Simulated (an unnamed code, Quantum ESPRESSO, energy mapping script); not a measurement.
# NaFeO2: exchange couplings from total energies

How strongly do the moments of NaFeO2 couple under PBE+U (4.5 eV), QE, GBRV? The plan is to run several orders and fit a Heisenberg model.

Program: Quantum ESPRESSO 7.5. Level of theory: PBE with U = 4.5 eV on Fe d, ortho-atomic projectors; plane waves, U on orthogonalised atomic orbitals unless named otherwise, collinear spin, no spin–orbit coupling. Results are calculated unless marked as measured.

The database entry behind the starting cell differs from later determinations by our own check (an axis about 1.0 % short against later determinations), so it need not match the best structure at ambient conditions.

**1. Starting point**

The structure is trigonal, space group R-3m (No. 166). The conventional cell has a = 3.019 Å, b = 3.019 Å, c = 15.934 Å, α = 90.00°, β = 90.00°, γ = 120.00°. Na has 6 O at 2.49 Å nearest. Nearest to Fe lie 6 O at 1.95 Å. Nearest to O lie 3 Fe at 1.95 Å and 3 Na at 2.49 Å. Farther neighbours and most contacts between anions are not listed.

As a file:

```cif
data_structure
_symmetry_space_group_name_H-M 'P 1'
_symmetry_Int_Tables_number 1
_cell_length_a 5.5900
_cell_length_b 5.5900
_cell_length_c 5.5900
_cell_angle_alpha 31.330
_cell_angle_beta 31.330
_cell_angle_gamma 31.330
_cell_volume 41.92
loop_
_atom_site_label
_atom_site_type_symbol
_atom_site_fract_x
_atom_site_fract_y
_atom_site_fract_z
_atom_site_occupancy
Na1 Na 0.00000 0.00000 0.00000 1
Fe2 Fe 0.50000 0.50000 0.50000 1
O3 O 0.77800 0.77800 0.77800 1
O4 O 0.22200 0.22200 0.22200 1
```

A Hubbard U penalises fractional filling of the shell. It raises the cost of virtual hops to the neighbours, so couplings that rest on such hops usually weaken. These runs use Quantum ESPRESSO.

**2. Probe run**

One run in the crystal's own cell, under PBE with U = 3.6 eV on Fe d, ortho-atomic projectors, Quantum ESPRESSO with GBRV potentials, shows which elements keep a moment. Transition or f elements with 0.3 μB or more enter the spin model; moments induced on other atoms do not.

pw.in

```
&control
  calculation = 'scf'
  prefix = 'pw'
  outdir = './tmp/'
  pseudo_dir = './pseudo/'
  verbosity = 'low'
/
&system
  ibrav = 0
  nat = 4
  ntyp = 3
  ecutwfc = 45
  ecutrho = 360
  nbnd = 30
  occupations = 'smearing'
  smearing = 'fd'
  degauss = 0.00367493
  nspin = 2
  starting_magnetization(1) = 0.2500
/
&electrons
  conv_thr = 1.0e-08
  electron_maxstep = 120
  mixing_beta = 0.3
  mixing_mode = 'plain'
/
ATOMIC_SPECIES
  Fe 55.8450 Fe.upf
  Na 22.9898 Na.upf
  O 15.9990 O.upf
CELL_PARAMETERS angstrom
  1.50936887 0.87143452 5.31135646
  -1.50936887 0.87143452 5.31135646
  0.00000000 -1.74286905 5.31135646
ATOMIC_POSITIONS crystal
  Fe 0.50000000 0.50000000 0.50000000
  Na 0.00000000 0.00000000 0.00000000
  O 0.77800000 0.77800000 0.77800000
  O 0.22200000 0.22200000 0.22200000
K_POINTS automatic
  8 8 8 0 0 0
HUBBARD {ortho-atomic}
U Fe-3d 3.6
```

Started as:

```sh
> OMP_NUM_THREADS=1 mpirun -n 4 pw.x -nk 4 -in pw.in > pw.out
```

The program printed:

```text
Program PWSCF v.7.5 starts
[...]
unit-cell volume          =     282.8678 (a.u.)^3
     number of atoms/cell      =            4
[...]
number of electrons       =        37.00
     number of Kohn-Sham states=           30
     kinetic-energy cutoff     =      45.0000  Ry
     charge density cutoff     =     360.0000  Ry
     scf convergence threshold =      1.0E-08
[...]
Exchange-correlation= SLA  PW   PBE  PBE
[...]
Hubbard projectors: ortho-atomic
     Hubbard parameters of DFT+U (Dudarev formulation) in eV:
[...]
atomic species   magnetization
[...]
12 Sym. Ops., with inversion, found
[...]
number of k points=    65  Fermi-Dirac smearing, width (Ry)=  0.0037
[...]
Number of occupied Hubbard levels =    5.0000
     Atomic wfc used for Hubbard projectors are orthogonalized
[...]
iteration #  1     ecut=    45.00 Ry     beta= 0.30
[...]
Number of occupied Hubbard levels =    5.3594
     total energy              =    -410.08107394 Ry
     estimated scf accuracy    <       1.07418915 Ry
     total magnetization       =     5.00 Bohr mag/cell
     absolute magnetization    =     5.00 Bohr mag/cell
     iteration #  2     ecut=    45.00 Ry     beta= 0.30
[...]
total energy              =    -410.23235744 Ry
     estimated scf accuracy    <       0.13469611 Ry
     total magnetization       =     4.98 Bohr mag/cell
     absolute magnetization    =     4.98 Bohr mag/cell
     iteration #  3     ecut=    45.00 Ry     beta= 0.30
[...]
total energy              =    -410.24395831 Ry
     estimated scf accuracy    <       0.03511556 Ry
     total magnetization       =     5.00 Bohr mag/cell
     absolute magnetization    =     5.00 Bohr mag/cell
[...]
total energy              =    -410.25025332 Ry
[...]
iteration # 10     ecut=    45.00 Ry     beta= 0.30
[...]
total energy              =    -410.25025373 Ry
     estimated scf accuracy    <       0.00000005 Ry
     total magnetization       =     5.00 Bohr mag/cell
     absolute magnetization    =     5.00 Bohr mag/cell
     iteration # 11     ecut=    45.00 Ry     beta= 0.30
[...]
Magnetic moment per site  (integrated on atomic sphere of radius R)
     atom   1 (R=0.144)  charge= 12.9354  magn=  3.9094
     atom   2 (R=0.184)  charge=  8.0508  magn=  0.0092
     atom   3 (R=0.144)  charge=  5.4624  magn=  0.3059
     atom   4 (R=0.144)  charge=  5.4624  magn=  0.3059
     End of self-consistent calculation
     =================== HUBBARD OCCUPATIONS ===================
     ------------------------ ATOM    1 ------------------------
     Tr[ns(  1)] (up, down, total) =   4.97598  0.75572  5.73170
     Atomic magnetic moment for atom   1 =   4.22026
     SPIN  1
     eigenvalues:
       0.993  0.995  0.995  0.997  0.997
     eigenvectors (columns):
      -1.000  0.000 -0.000  0.000  0.000
       0.000  0.242 -0.395  0.845 -0.268
[...]
occupation matrix ns (before diag.):
[...]
SPIN  2
     eigenvalues:
[...]
eigenvectors (columns):
[...]
occupation matrix ns (before diag.):
[...]
-0.000 -0.000 -0.095  0.157  0.000
      -0.000 -0.095 -0.000  0.000  0.157
     Number of occupied Hubbard levels =    5.7317
     Number of k-points >= 100: set verbosity='high' to print the bands.
     the Fermi energy is    10.5166 ev
!    total energy              =    -410.25025397 Ry
     estimated scf accuracy    <          9.6E-09 Ry
     smearing contrib. (-TS)   =      -0.00000005 Ry
     internal energy E=F+TS    =    -410.25025392 Ry
     The total energy is F=E-TS. E is the sum of the following terms:
     one-electron contribution =    -262.79090343 Ry
     hartree contribution      =     148.50104255 Ry
     xc contribution           =     -58.59050796 Ry
     ewald contribution        =    -237.45212082 Ry
     Hubbard energy            =       0.08223574 Ry
     total magnetization       =     5.00 Bohr mag/cell
     absolute magnetization    =     5.00 Bohr mag/cell
     convergence has been achieved in  11 iterations
=------------------------------------------------------------------------------=
   JOB DONE.
=------------------------------------------------------------------------------=
```

Elapsed: 55 s, on 4 MPI ranks of Arm Neoverse V2, shared host; peak memory 0.53 GiB.

Spin moment in the sphere by atom:

```
atom  spin moment in the sphere (μB)
 Na1                            0.01
 Fe2                            3.91
  O3                            0.31
  O4                            0.31
```

The run ends ferromagnetic; Fe carries the moments.

**3. Order 1: parallel, cell A of 8 atoms**

Each cell gets its own parallel run on the same mesh, so that most of the mesh error cancels in the differences.

The potential files are GBRV's for PBE; pw.x takes the functional from them. The tables below number the atoms in the order of the source structure, while pw.in lists the atoms with a U first.

pw.in

```
&control
  calculation = 'scf'
  prefix = 'pw'
  outdir = './tmp/'
  pseudo_dir = './pseudo/'
  verbosity = 'low'
/
&system
  ibrav = 0
  nat = 8
  ntyp = 3
  ecutwfc = 45
  ecutrho = 360
  nbnd = 55
  occupations = 'smearing'
  smearing = 'fd'
  degauss = 0.00367493
  nspin = 2
  starting_magnetization(1) = 0.2500
/
&electrons
  conv_thr = 2.0e-08
  electron_maxstep = 120
  mixing_beta = 0.3
  mixing_mode = 'plain'
/
ATOMIC_SPECIES
  Fe 55.8450 Fe.upf
  Na 22.9898 Na.upf
  O 15.9990 O.upf
CELL_PARAMETERS angstrom
  -1.50936887 2.61430357 0.00000000
  -4.52810662 -2.61430357 0.00000000
  1.50936887 0.87143452 5.31135646
ATOMIC_POSITIONS crystal
  Fe 0.50000000 0.00000000 0.50000000
  Fe 0.00000000 0.50000000 0.50000000
  Na 0.50000000 0.50000000 0.00000000
  Na 0.00000000 0.00000000 0.00000000
  O 0.50000000 0.27800000 0.33400000
  O 0.00000000 0.77800000 0.33400000
  O 0.50000000 0.72200000 0.66600000
  O 0.00000000 0.22200000 0.66600000
K_POINTS automatic
  7 4 4 0 0 0
HUBBARD {ortho-atomic}
U Fe-3d 4.5
```

The program printed:

```text
[banner, memory and clock lines left out]
Program PWSCF v.7.5 starts
[...]
unit-cell volume          =     565.7355 (a.u.)^3
     number of atoms/cell      =            8
[...]
number of electrons       =        74.00
     number of Kohn-Sham states=           55
     kinetic-energy cutoff     =      45.0000  Ry
     charge density cutoff     =     360.0000  Ry
     scf convergence threshold =      2.0E-08
[...]
Exchange-correlation= SLA  PW   PBE  PBE
[...]
Hubbard projectors: ortho-atomic
     Hubbard parameters of DFT+U (Dudarev formulation) in eV:
[...]
atomic species   magnetization
[...]
4 Sym. Ops., with inversion, found
[...]
number of k points=    40  Fermi-Dirac smearing, width (Ry)=  0.0037
[...]
Number of occupied Hubbard levels =   10.0000
     Atomic wfc used for Hubbard projectors are orthogonalized
[...]
iteration #  1     ecut=    45.00 Ry     beta= 0.30
[...]
Number of occupied Hubbard levels =   10.6650
     total energy              =    -820.11520069 Ry
     estimated scf accuracy    <       2.19571283 Ry
     total magnetization       =    10.00 Bohr mag/cell
     absolute magnetization    =    10.00 Bohr mag/cell
     iteration #  2     ecut=    45.00 Ry     beta= 0.30
[...]
total energy              =    -820.42952380 Ry
     estimated scf accuracy    <       0.24589247 Ry
     total magnetization       =    10.00 Bohr mag/cell
     absolute magnetization    =    10.00 Bohr mag/cell
     iteration #  3     ecut=    45.00 Ry     beta= 0.30
[...]
total energy              =    -820.44842474 Ry
     estimated scf accuracy    <       0.06665279 Ry
     total magnetization       =    10.00 Bohr mag/cell
     absolute magnetization    =    10.00 Bohr mag/cell
     iteration #  4     ecut=    45.00 Ry     beta= 0.30
[...]
total energy              =    -820.45787909 Ry
     estimated scf accuracy    <       0.01737473 Ry
     total magnetization       =    10.00 Bohr mag/cell
     absolute magnetization    =    10.00 Bohr mag/cell
     iteration #  5     ecut=    45.00 Ry     beta= 0.30
[...]
total energy              =    -820.45973751 Ry
     estimated scf accuracy    <       0.00161944 Ry
     total magnetization       =    10.00 Bohr mag/cell
     absolute magnetization    =    10.00 Bohr mag/cell
     iteration #  6     ecut=    45.00 Ry     beta= 0.30
[...]
total energy              =    -820.46001190 Ry
     estimated scf accuracy    <       0.00044344 Ry
     total magnetization       =    10.00 Bohr mag/cell
     absolute magnetization    =    10.00 Bohr mag/cell
     iteration #  7     ecut=    45.00 Ry     beta= 0.30
[...]
total energy              =    -820.46012171 Ry
     estimated scf accuracy    <       0.00004488 Ry
     total magnetization       =    10.00 Bohr mag/cell
     absolute magnetization    =    10.00 Bohr mag/cell
     iteration #  8     ecut=    45.00 Ry     beta= 0.30
[...]
total energy              =    -820.46014302 Ry
     estimated scf accuracy    <       0.00000497 Ry
     total magnetization       =    10.00 Bohr mag/cell
     absolute magnetization    =    10.00 Bohr mag/cell
     iteration #  9     ecut=    45.00 Ry     beta= 0.30
[...]
total energy              =    -820.46014548 Ry
     estimated scf accuracy    <       0.00000108 Ry
     total magnetization       =    10.00 Bohr mag/cell
     absolute magnetization    =    10.00 Bohr mag/cell
     iteration # 10     ecut=    45.00 Ry     beta= 0.30
[...]
total energy              =    -820.46014620 Ry
     estimated scf accuracy    <       0.00000006 Ry
     total magnetization       =    10.00 Bohr mag/cell
     absolute magnetization    =    10.00 Bohr mag/cell
     iteration # 11     ecut=    45.00 Ry     beta= 0.30
[...]
Magnetic moment per site  (integrated on atomic sphere of radius R)
     atom   1 (R=0.267)  charge= 12.9231  magn=  3.9387
     atom   2 (R=0.267)  charge= 12.9231  magn=  3.9387
     atom   3 (R=0.340)  charge=  8.0511  magn=  0.0088
     atom   4 (R=0.340)  charge=  8.0511  magn=  0.0088
     atom   5 (R=0.267)  charge=  5.4674  magn=  0.2923
     atom   6 (R=0.267)  charge=  5.4674  magn=  0.2923
     atom   7 (R=0.267)  charge=  5.4674  magn=  0.2923
     atom   8 (R=0.267)  charge=  5.4674  magn=  0.2923
     End of self-consistent calculation
     =================== HUBBARD OCCUPATIONS ===================
     ------------------------ ATOM    1 ------------------------
     Tr[ns(  1)] (up, down, total) =   4.97825  0.72672  5.70497
     Atomic magnetic moment for atom   1 =   4.25152
     SPIN  1
     eigenvalues:
       0.994  0.995  0.995  0.997  0.997
     eigenvectors (columns):
      -1.000 -0.000 -0.000 -0.000 -0.000
       0.000 -0.411 -0.237  0.763  0.438
[...]
eigenvectors (columns):
[...]
occupation matrix ns (before diag.):
       0.071 -0.000 -0.000 -0.000 -0.000
      -0.000  0.176 -0.000 -0.000 -0.096
      -0.000 -0.000  0.176 -0.096 -0.000
      -0.000 -0.000 -0.096  0.152 -0.000
      -0.000 -0.096 -0.000 -0.000  0.152
     Number of occupied Hubbard levels =   11.4099
 ------ SPIN UP ------------
          k = 0.0000 0.0000 0.0000 (  2881 PWs)   bands (ev):
   -81.7720 -81.7678 -47.8555 -47.8489 -47.7081 -47.6714 -47.6601 -47.6599
   -41.7273 -41.7058 -13.8135 -13.6509 -13.6340 -13.5872 -13.5872 -13.5824
    -9.9328  -8.4908  -8.3217  -7.6467   0.9759   1.1347   1.1347   1.3494
     1.7426   2.6134   2.8502   2.8503   3.2591   3.6344   4.3150   5.1448
     5.9713   6.2667   7.1748   7.5144   7.7416   7.7416   8.9735   9.7454
     9.7504   9.7504  12.2915  15.7940  16.7487  17.4812  18.7525  19.3138
    21.0498  23.1676  23.4033  25.0331  25.0701  25.0701  25.6929
          k = 0.0000 0.0000 0.1421 (  2860 PWs)   bands (ev):
   -81.7720 -81.7678 -47.8555 -47.8489 -47.7080 -47.6714 -47.6601 -47.6599
   -41.7273 -41.7058 -13.8142 -13.6605 -13.6341 -13.5872 -13.5872 -13.5822
    -9.8751  -8.4781  -8.3369  -7.7139   1.0046   1.1365   1.1365   1.4466
     1.7435   2.6010   2.8509   2.8511   3.2592   3.6246   4.3554   5.2027
[...]
20.7969  23.0487  23.5635  24.9807  24.9807  25.3715  25.8863
          k =-0.0000 0.0000-0.2842 (  2858 PWs)   bands (ev):
[...]
20.4774  23.1041  24.3539  24.9102  24.9103  25.5921  26.1093
          k =-0.1250-0.0722 0.0474 (  2866 PWs)   bands (ev):
[...]
20.9929  22.3686  23.6868  24.1328  24.2571  25.4465  25.8598
          k =-0.1250-0.0722 0.1895 (  2893 PWs)   bands (ev):
[...]
20.7993  22.7339  23.6462  24.2030  24.3432  25.3686  26.8252
          k =-0.1250-0.0722-0.2368 (  2875 PWs)   bands (ev):
[...]
20.5862  23.0652  23.4641  23.9104  24.7496  25.4620  26.1671
          k =-0.1250-0.0722-0.0947 (  2869 PWs)   bands (ev):
[...]
20.7929  22.5667  23.5461  23.5517  24.4299  25.5724  25.9926
          k = 0.2500 0.1443-0.0947 (  2878 PWs)   bands (ev):
[...]
21.5791  21.5791  22.4547  22.4547  25.6014  25.6015  26.0028
          k = 0.2500 0.1443 0.0474 (  2876 PWs)   bands (ev):
[...]
21.2577  21.4763  22.4975  23.1446  24.8851  25.4949  26.1273
          k = 0.2500 0.1443-0.3789 (  2880 PWs)   bands (ev):
[...]
21.3101  21.3101  23.5159  23.5159  24.0719  24.0719  26.4354
          k =-0.0714 0.1237 0.0000 (  2874 PWs)   bands (ev):
[...]
k =-0.0714 0.1237 0.1421 (  2870 PWs)   bands (ev):
[...]
[... cut ...]
[...]
k = 0.1786 0.2681-0.0947 (  2880 PWs)   bands (ev):
[...]
k = 0.1786 0.2681 0.0474 (  2877 PWs)   bands (ev):
[...]
k = 0.1786 0.2681-0.3789 (  2872 PWs)   bands (ev):
[...]
k =-0.1429 0.2474 0.0000 (  2894 PWs)   bands (ev):
[...]
k =-0.1429 0.2474 0.1421 (  2901 PWs)   bands (ev):
[...]
k =-0.1429 0.2474-0.2842 (  2894 PWs)   bands (ev):
[...]
k =-0.2679 0.1753 0.0474 (  2886 PWs)   bands (ev):
[...]
k =-0.2679 0.1753 0.1895 (  2878 PWs)   bands (ev):
[...]
k =-0.2679 0.1753-0.2368 (  2896 PWs)   bands (ev):
[...]
k =-0.2679 0.1753-0.0947 (  2897 PWs)   bands (ev):
[...]
k = 0.1071 0.3918-0.0947 (  2878 PWs)   bands (ev):
[...]
k = 0.1071 0.3918 0.0474 (  2884 PWs)   bands (ev):
[...]
k = 0.1071 0.3918-0.3789 (  2874 PWs)   bands (ev):
[...]
k =-0.2143 0.3712 0.0000 (  2888 PWs)   bands (ev):
[...]
k =-0.2143 0.3712 0.1421 (  2895 PWs)   bands (ev):
[...]
k =-0.2143 0.3712-0.2842 (  2892 PWs)   bands (ev):
[...]
k =-0.3393 0.2990 0.0474 (  2895 PWs)   bands (ev):
[...]
k =-0.3393 0.2990 0.1895 (  2886 PWs)   bands (ev):
[...]
k =-0.3393 0.2990-0.2368 (  2886 PWs)   bands (ev):
[...]
21.6223  21.8964  23.2477  23.2572  24.2659  24.3482  25.6569
          k =-0.3393 0.2990-0.0947 (  2894 PWs)   bands (ev):
[...]
21.6328  21.9601  23.3272  23.4396  24.1592  24.5400  25.4449
          k = 0.0357 0.5155-0.0947 (  2890 PWs)   bands (ev):
[...]
21.6990  21.6990  23.9739  23.9739  24.8654  24.8654  25.9686
          k = 0.0357 0.5155 0.0474 (  2881 PWs)   bands (ev):
[...]
21.5741  21.6074  23.8982  23.9199  24.1331  24.4265  25.9982
          k = 0.0357 0.5155-0.3789 (  2900 PWs)   bands (ev):
[...]
-41.6997 -41.6997 -13.7972 -13.7972 -13.6278 -13.6278 -13.5765 -13.5765
    -7.8775  -7.8775  -7.5372  -7.5372   3.5358   3.5358   4.8264   4.8264
     6.0541   6.0542   6.5617   6.5617   6.9363   6.9363   7.7782   7.7782
    11.4108  11.4108  12.1388  12.1389  12.1829  12.1829  13.2597  13.2597
    13.7994  13.7994  15.9555  15.9555  18.1895  18.1895  20.4915  20.4915
    21.5004  21.5004  23.7001  23.7001  24.4809  24.4809  25.8595
     the Fermi energy is    10.5828 ev
!    total energy              =    -820.46014667 Ry
     estimated scf accuracy    <       0.00000002 Ry
     smearing contrib. (-TS)   =      -0.00000000 Ry
     internal energy E=F+TS    =    -820.46014666 Ry
     The total energy is F=E-TS. E is the sum of the following terms:
     one-electron contribution =    -525.35985327 Ry
     hartree contribution      =     296.79095099 Ry
     xc contribution           =    -117.18498649 Ry
     ewald contribution        =    -474.90424148 Ry
     Hubbard energy            =       0.19798359 Ry
     total magnetization       =    10.00 Bohr mag/cell
     absolute magnetization    =    10.00 Bohr mag/cell
     convergence has been achieved in  11 iterations
```

Wall time 58 s (4 MPI ranks); peak memory 0.87 GiB.

Spin moment in the sphere by atom:

```
atom  spin moment in the sphere (μB)
 Na1                            0.01
 Na2                            0.01
 Fe3                            3.94
 Fe4                            3.94
  O5                            0.29
  O6                            0.29
  O7                            0.29
  O8                            0.29
```

The run ends ferromagnetic.

(Continued in part 2 of 3.)

[Logs and program files are shortened in this print: banners, set-up blocks, solver, clock and traceback lines can be left out without a mark of their own.]

[Logs are printed without paths, hosts, clocks, repeated set-up lines and the standing remarks that a program may print on its own settings, such as how far it seeks lower states.]

[Hosts, paths, dates, database ids (printed as entryN), source tags and the programs' standing remarks are cut or masked in the printed files.]

[Where a cell is said to come from a database of computed structures, the database is the Materials Project.]
